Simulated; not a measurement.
# The (100) face of fcc Ag (6-atom slab): surface electronic structure, part 2 of 3

Aim: the bands that angle-resolved photoemission would see on the (100) face of fcc Ag (6-atom slab), and the vacuum level. Spin–orbit coupling is left out of the bands unless a step names it.

From the literature, measured:
- Work function, bare Ag(001) substrate: 4.36 eV (photoemission secondary electron cut-off; sputtered and annealed single crystal in UHV). “Tunable Energy Level Alignment in the Multilayers of Carboxylic Acids on Silver”, 2022, arxiv:2204.02141.
- Work function, clean Ag(100) surface: 4.38 eV (secondary electron cutoff, synchrotron photoelectron spectroscopy; single crystal cleaned by Ar+ sputtering and annealing in UHV). “Robust Dipolar Layers between Organic Semiconductors and Silver for Energy-Level Alignment”, 2024, pmc:11009919.
- Work function, clean Ag(100): 4.64 eV (photoelectric measurement; bulk Ag crystal face, literature value; Literature value quoted for comparison with 3D Ag islands). Quoted in “Spatial inhomogeneity and temporal dynamics of a 2D electron gas in interaction with a 2D adatom gas”, 2017, pmc:5587567.

DFT, PBEsol, plane-wave PAW, scalar-relativistic; PAW set soft_1.

So far, work function, upper face (eV): step 2 (relaxation) 4.34.

### 3. Layer-resolved bands, DOS and potential (continued)

A(k,E), top over k along the path and E. Zero: Fermi level.

Ten even steps from '0' (0.03 eV⁻¹) to '9' (4.78 eV⁻¹), each cell a mean:
```
010000000000000000100000000000
000000100000101000010001000000
000000011000001000000000100000
000000000000231000000000000002
000000000000121000000000000001
001000000000121000000000000001
000000011000001110000000100000
000000000000100000000000000000
000010000101000010000100001010
420111111112000000001111111120
884333687555444433553446875554
689546666656667668666566666666
457986777755544588755667777545
112576544586444643577764446854
223468755799998543235786568999
124653343335667554445543433456
445785322233333665566543222333
566434444543223456664445455432
542011243223332101110123432333
000001111110000000000011111000
000000011000000000000000110000
000000000000000000000000000000
```
Columns: k along the path (Å⁻¹) from 0 to 6.14 (not evenly spaced); rows upwards: E (eV) from -7.7 to 1.61.

A(k,E), middle over k along the path and E. Zero: Fermi level.

Ten even steps from '_' (0.03 eV⁻¹) to '@' (5.74 eV⁻¹), each cell a mean:
```
______________________________________..____________________
______________________________________..____________________
____________________________..________..____________________
____________________________________________________________
________________________..::..____________________________..
________________________::--______________________________::
____________________________..______________________________
________________________..____..____________________________
________________________________..______..__________________
....______....__..____..______________________..__..____..__
@@%%--::::::--====--------======----++++----::--++==------==
--++##==::==++++++==--======----==**--::------++++++==--====
----==##**++****####++==--------++++==::--==**##**####++----
__..::--****========++==----==++----++##++++++========++==--
::::::----**++====**@@%%******++==----==**####++====##@@##**
....--++++--------==--++######==----::--==++==------==--**##
------++##==--::::..::::------====------====::::::::..::::--
--==**++--==--::::----::......++########++====--::::----::..
****--__....--====------------............::::======--------
..________..__........______________________..__..__....____
__________________..________________________________..______
____________......____________________________......________
```
Columns: k along the path (Å⁻¹) from 0 to 6.14 (not evenly spaced); rows upwards: E (eV) from -7.7 to 1.61.

Peaks of A(k,E) at the labelled points: for each region the eleven nearest the zero at most, each over 6 % of that point's highest, and the highest may be left out; weight and spread sum the levels within three half widths or 0.3 eV, so near peaks share levels. Peaks of the spectral function, the first 40 of 149 rows:

```csv
point,weight on,E (eV),A (1/eV),weight near the peak,rms spread of levels (eV)
"(½,0)",total,-5.92,9.924,4,0.076
"(½,0)",total,-5.52,8.052,4,0.138
"(½,0)",total,-5.24,7.674,4,0.138
"(½,0)",total,-4.44,6.913,2,0
"(½,0)",total,-3.54,13.88,4,0.007
"(½,0)",total,-3.2,9.808,4,0.111
"(½,0)",total,-2.9,14.66,8,0.112
"(½,0)",total,-2.74,15.83,10,0.175
"(½,0)",total,-2.48,9.042,6,0.123
"(½,0)",top,-5.92,3.785,1.511,0.075
"(½,0)",top,-5.52,3.106,1.431,0.137
"(½,0)",top,-5.24,2.5,1.431,0.137
"(½,0)",top,-4.44,2.136,0.612,0
"(½,0)",top,-3.54,4.806,1.379,0.007
"(½,0)",top,-3.2,4.042,1.505,0.108
"(½,0)",top,-2.88,4.498,2.143,0.096
"(½,0)",top,-2.78,4.757,2.143,0.096
"(½,0)",top,-2.48,3.814,2,0.142
"(½,0)",middle,-6.24,5.022,2.689,0.127
"(½,0)",middle,-6.06,3.589,2.061,0.126
"(½,0)",middle,-5.52,1.839,1.139,0.132
"(½,0)",middle,-5.24,2.675,1.139,0.132
"(½,0)",middle,-4.44,2.64,0.776,0
"(½,0)",middle,-3.54,4.261,1.241,0.006
"(½,0)",middle,-2.9,5.689,3.713,0.123
"(½,0)",middle,-2.7,7.345,3.713,0.123
Γ,total,-5.72,6.928,3,0.107
Γ,total,-5.26,4.606,1,0
Γ,total,-4.74,11.65,6,0.157
Γ,total,-4.48,8.649,5,0.129
Γ,total,-3.9,11.63,7,0.141
Γ,total,-3.7,12.33,9,0.19
Γ,total,-3.48,11.61,6,0.129
Γ,total,-2.98,16.55,8,0.123
Γ,total,-1.26,3.374,1,0
Γ,total,0.56,3.275,1,0
Γ,total,1.56,3.251,1,0
Γ,top,-5.92,2.555,1.559,0.156
Γ,top,-5.74,2.439,1.129,0.108
Γ,top,-5.26,1.352,0.27,0
```

The DOS has structure finer than the step of the table below, so its rows give means over 0.5 eV, whole bins alone (the curve runs from -9.53 to 5.67 eV). Peaks (eV: height): total -5.83: 16.5, -4.53: 22.6, -3.02: 22.1; Ag 4d -4.53: 21.7, -3.02: 21.6; Ag 5s -5.92: 2.08, -0.72: 1.07, 0.78: 1.18, 3.17: 1.15; Ag 5p* 3.08: 1.36, 5.17: 2.51.

* holds the states left over by the projection beside any projected weight of its own. The DOS by E, zero at the Fermi level; means over each step; values in states/eV/cell:

```csv
E (eV),total,Ag 4d,Ag 5s,Ag 5p*
-8.5,0,0,0,0
-8.0,0.0186,5.8e-5,0.0184,9.4e-5
-7.5,0.273,0.00261,0.269,0.00186
-7.0,0.594,0.0303,0.557,0.00652
-6.5,2.84,1.77,1.06,0.0167
-6.0,13.6,11.6,1.89,0.0669
-5.5,14.6,13.3,1.18,0.121
-5.0,14.6,13.9,0.516,0.123
-4.5,19.8,19.0,0.643,0.168
-4.0,17.2,16.5,0.481,0.139
-3.5,19.0,18.5,0.415,0.102
-3.0,19.0,18.5,0.450,0.0538
-2.5,3.83,3.20,0.594,0.0345
-2.0,1.34,0.592,0.695,0.0486
-1.5,1.43,0.485,0.849,0.0993
-1.0,1.42,0.359,0.917,0.148
-0.5,1.64,0.338,1.03,0.276
0.0,1.67,0.264,0.981,0.421
0.5,1.67,0.205,0.928,0.541
1.0,1.75,0.179,0.913,0.655
1.5,1.80,0.135,0.793,0.868
2.0,1.86,0.112,0.713,1.03
2.5,1.44,0.0690,0.478,0.894
3.0,2.22,0.111,0.884,1.23
3.5,2.25,0.0985,0.936,1.21
4.0,1.79,0.0604,0.645,1.08
4.5,2.13,0.0579,0.555,1.52
5.0,2.93,0.0732,0.622,2.24
```

Sums over each group's atoms; a table of it gives point samples, which can step over narrow peaks. Table of DOS of the group by E, zero at the Fermi level; 7 of 10 lines; values in states/eV:

```csv
E (eV),other layers: Ag 4d,layer 1: Ag 4d,layer 2: Ag 4d,layer 3: Ag 4d,middle: Ag 4d,other layers: Ag 5s,layer 1: Ag 5s
-9,0,0,0,0,0,0,0
-8,1.2e-5,0,8.1e-6,0,0,0.00205,3.5e-4
-7,0.0102,0.00313,0.00710,0.00354,0.00354,0.168,0.0356
-6,3.53,0.759,2.77,2.48,2.48,0.591,0.162
-5,4.32,1.98,2.35,2.47,2.47,0.172,0.101
-4,5.47,3.68,1.79,2.73,2.73,0.136,0.0840
-3,6.75,3.29,3.46,3.05,3.05,0.164,0.108
-2,0.184,0.0781,0.105,0.0974,0.0974,0.237,0.154
-1,0.113,0.0465,0.0661,0.0586,0.0586,0.326,0.196
0,0.0842,0.0331,0.0511,0.0494,0.0494,0.370,0.213
1,0.0554,0.0230,0.0324,0.0321,0.0321,0.316,0.144
2,0.0372,0.0147,0.0226,0.0234,0.0234,0.253,0.126
3,0.0409,0.0222,0.0187,0.0166,0.0166,0.352,0.254
4,0.0212,0.0119,0.00926,0.00804,0.00804,0.236,0.138
5,0.0175,0.00534,0.0122,0.0192,0.0192,0.144,0.0468
```

This run's widths, added to any smearing of the DOS itself: Gaussian 0.45 eV, Lorentzian 0.05 eV plus 0.05 an eV of depth. Table of intensity by binding energy, zero at the Fermi level; values in % of the maximum within 13 eV:

```csv
binding energy (eV),21.2 eV,100 eV,900 eV,1486.7 eV,8047.8 eV
-1.0,0.534,0.538,0.544,0.548,0.633
-0.5,0.697,0.727,0.717,0.728,0.959
0.0,1.74,2.46,1.99,2.15,5.79
0.5,3.01,4.34,3.49,3.77,10.5
1.0,3.65,4.86,4.10,4.36,10.4
1.5,5.05,6.06,5.48,5.71,11.1
2.0,8.19,8.96,8.57,8.76,13.2
2.5,30.1,30.1,30.6,30.7,33.9
3.0,90.2,88.6,90.8,90.9,91.5
3.5,99.5,99.6,99.4,99.4,99.5
4.0,93.0,92.6,93.1,93.2,94.0
4.5,93.7,91.3,94.6,94.8,96.4
5.0,77.2,74.3,78.3,78.7,81.1
5.5,68.4,66.0,69.8,70.3,75.9
6.0,51.6,48.8,53.5,54.2,62.7
6.5,18.3,17.7,19.3,19.7,26.0
7.0,5.18,5.47,5.56,5.73,9.35
7.5,2.51,2.70,2.69,2.78,4.64
8.0,1.57,1.60,1.64,1.68,2.34
8.5,1.10,1.09,1.14,1.15,1.41
9.0,0.824,0.809,0.847,0.856,1.01
9.5,0.643,0.630,0.659,0.666,0.767
```

Maxima picked by a test of local sharpness, so broad peaks and shoulders can be missing; peaks within 0.45 eV of a curve's cut are left out. Valence peaks, by row:

```csv
photon energy (eV),binding energy (eV),height (% of the maximum within 13 eV),main shell,its share (%)
21.2,4.45,94.22,Ag 4d,99.93
21.2,3.35,100,Ag 4d,99.96
100,4.4,92.24,Ag 4d,99.02
100,3.4,100,Ag 4d,99.29
900,4.45,95,Ag 4d,99.65
900,3.35,100,Ag 4d,99.76
1487,4.45,95.24,Ag 4d,99.47
1487,3.35,100,Ag 4d,99.64
8048,4.45,96.79,Ag 4d,95.2
8048,3.35,100,Ag 4d,96.66
```

From the Fermi level. Table of planar mean, electrostatic potential by z:

```csv
z (Å),"planar mean, electrostatic potential (eV)"
0.0,4.39
0.5,4.39
1.0,4.39
1.5,4.39
2.0,4.39
2.5,4.39
3.0,4.39
3.5,4.38
4.0,4.34
4.5,4.23
5.0,3.81
5.5,2.23
6.0,-4.54
6.5,-8.11
7.0,-7.45
7.5,-2.18
8.0,-5.77
8.5,-8.35
9.0,-7.41
9.5,-1.76
10.0,-5.64
10.5,-8.27
11.0,-7.29
11.5,-1.45
12.0,-4.99
12.5,-8.26
13.0,-7.58
13.5,-1.98
14.0,-5.08
14.5,-8.33
15.0,-7.70
15.5,-2.25
16.0,-5.48
16.5,-8.13
17.0,-7.10
17.5,-0.00291
18.0,3.38
18.5,4.11
19.0,4.31
19.5,4.37
20.0,4.38
20.5,4.39
21.0,4.39
21.5,4.39
22.0,4.39
22.5,4.39
23.0,4.39
```

Shapes are the site's partial DOS without matrix elements, which overweights lines from ligand s bands. The intensity, Ag L-beta2 by emission energy less the core level's binding energy, zero at the Fermi level; read off at these points:

```csv
emission energy less the core level's binding energy (eV),"intensity, Ag L-beta2 (% of the unpolarised maximum)"
-9.500,9.71
-9.250,10.8
-9.000,12.0
-8.750,13.4
-8.500,15.2
-8.250,17.3
-8.000,19.8
-7.750,22.8
-7.500,26.5
-7.250,31.0
-7.000,36.4
-6.750,42.7
-6.500,49.9
-6.250,57.7
-6.000,65.6
-5.750,73.1
-5.500,80.1
-5.250,86.2
-5.000,91.4
-4.750,95.5
-4.500,98.3
-4.250,99.8
-4.125,100.0
-4.000,99.8
-3.750,98.1
-3.500,94.6
-3.250,89.2
-3.000,81.9
-2.750,73.3
-2.500,64.1
-2.250,55.0
-2.000,46.9
-1.750,39.9
-1.500,34.0
-1.250,29.2
-1.000,25.3
-0.750,22.0
-0.500,19.2
-0.250,16.9
0.000,14.9
0.250,13.3
0.500,11.8
0.750,10.6
1.000,9.53
1.250,8.63
```

Shapes are the site's partial DOS without matrix elements, which overweights lines from ligand s bands. Emission peaks, by row:

```csv
line,energy (eV),height (%)
Ag L-beta2,-4.15,100
```

The broadened DOS, unweighted empty DOS by E, zero at the Fermi level; read off at these points:

```csv
E (eV),"broadened DOS, unweighted empty DOS (states/eV/cell)"
-0.93,1.4e-5
-0.72,6.1e-4
-0.62,0.00301
-0.42,0.0397
-0.33,0.108
-0.12,0.462
-0.03,0.746
0.07,1.04
0.17,1.29
0.38,1.56
0.57,1.73
0.68,1.80
0.78,1.83
0.88,1.82
0.97,1.78
1.18,1.75
1.38,1.81
1.48,1.80
1.68,1.75
1.88,1.79
1.98,1.81
2.17,1.72
2.27,1.64
2.48,1.52
2.67,1.62
2.77,1.76
2.98,2.13
3.17,2.32
3.27,2.32
3.48,2.23
3.58,2.14
3.77,1.93
3.98,1.84
4.08,1.87
4.28,1.98
4.47,2.14
4.58,2.27
4.78,2.59
4.88,2.73
5.08,2.92
```

Recipe: projected DOS times atomic cross section and asymmetry factor (unpolarised light, 60° from the beam), occupied states only, Fermi edge at 77 K, a Lorentzian width of 0.05 eV growing by 0.05 eV per eV of binding energy, and a resolution of 0.45 eV. Each atom is damped by exp[−depth/(λ cos θ)], θ = 45° from the normal, λ from the universal curve. Curves are cut 10 eV under the photon energy, above any shell that the free atom's threshold puts out of reach, or at the lower edge of the window: 9.6 eV at 21.2 eV, 9.6 eV at 100 eV, 9.6 eV at 900 eV, 9.6 eV at 1486.7 eV and 9.6 eV at 8047.8 eV. A star in tables and legends marks shells that hold the states left over by the projection (1.1 % of the filled ones), a stand-in for orbitals that the files don't project on. Matrix elements of the solid and inelastic losses aren't modelled, nor non-dipole terms, which matter above 3 keV.

How the area divides among the shells (%):

```csv
shell,21.2 eV,100 eV,900 eV,1486.7 eV,8047.8 eV
Ag 5s,0.1,2.7,0.9,1.4,12.0
Ag 4d,99.9,97.2,99.0,98.6,87.8
```

Regions along c: top from 13.6 to 20.6 Å, middle from 9.6 to 13.6 Å.

States with weight above 0.08 nearest the zero at (½,0) of the zone, within the window kept, -7.7 to 1.6 eV (levels that the program groups as degenerate share a row):

```csv
E (eV),"weight, total","weight, top","weight, middle"
-5.24,2.00,0.63,0.73
-4.45,2.00,0.61,0.78
-3.56,2.00,0.88,0.24
-3.54,2.00,0.50,1.00
-3.21,2.00,0.94,0.12
-2.98,2.00,0.57,0.87
-2.89,2.00,0.58,0.85
-2.76,2.00,1.00,0.00
-2.70,2.00,0.00,2.00
-2.47,2.00,1.00,0.00
```

States with weight above 0.08 nearest the zero at Γ of the zone, within the window kept, -7.7 to 1.6 eV (levels that the program groups as degenerate share a row):

```csv
E (eV),"weight, total","weight, top","weight, middle"
-3.36,1.00,0.27,0.45
-3.12,1.00,0.20,0.61
-3.00,2.00,0.92,0.16
-2.97,1.00,0.35,0.29
-2.93,1.00,0.48,0.04
-2.89,1.00,0.38,0.24
-2.74,2.00,0.58,0.84
-1.26,1.00,0.35,0.29
0.56,1.00,0.44,0.12
1.56,1.00,0.37,0.25
```

States with weight above 0.08 nearest the zero at (0,½) of the zone, within the window kept, -7.7 to 1.6 eV (levels that the program groups as degenerate share a row):

```csv
E (eV),"weight, total","weight, top","weight, middle"
-4.33,2.00,0.68,0.64
-4.08,2.00,0.64,0.72
-3.62,2.00,0.86,0.27
-3.47,2.00,0.51,0.97
-3.09,2.00,0.92,0.16
-3.04,2.00,0.59,0.81
-2.90,2.00,0.61,0.78
-0.55,2.00,0.29,1.41
-0.48,2.00,0.78,0.45
0.09,2.00,0.93,0.13
```

States with weight above 0.08 nearest the zero at (½,½) of the zone, within the window kept, -7.7 to 1.6 eV (levels that the program groups as degenerate share a row):

```csv
E (eV),"weight, total","weight, top","weight, middle"
-4.33,2.00,0.68,0.64
-4.08,2.00,0.64,0.72
-3.62,2.00,0.86,0.27
-3.47,2.00,0.51,0.97
-3.09,2.00,0.92,0.16
-3.04,2.00,0.59,0.81
-2.90,2.00,0.61,0.78
-0.55,2.00,0.29,1.41
-0.48,2.00,0.78,0.45
0.09,2.00,0.93,0.13
```

The largest force component on a free atom is 0.016 eV/Å, so the atoms are at rest for these settings too. The work function differs by 0.05 eV from that of the relaxation's coarser mesh, a measure of the mesh error. At the Fermi level the DOS is 1.71 states/eV a cell.

Run time: 6.6 s on 8 threads of Intel Xeon at 2.60GHz (Ice Lake), shared host (SCF, states at listed k-points and DOS, PBEsol, Ag, 6 atoms, k-mesh 18×18×1, cutoff 420 eV).

(Part 2 of 3 ends here.)

[Logs are printed without paths, hosts, clocks, repeated set-up lines and the standing remarks that a program may print on its own settings, such as how far it seeks lower states.]

[Hosts, paths, dates, database ids (printed as entryN), source tags and the programs' standing remarks are cut or masked in the printed files.]

[Maps of the electrostatic potential energy from the program leave out the sawtooth potential of an applied field or a dipole correction, so their vacuum need not be flat; work functions include it.]
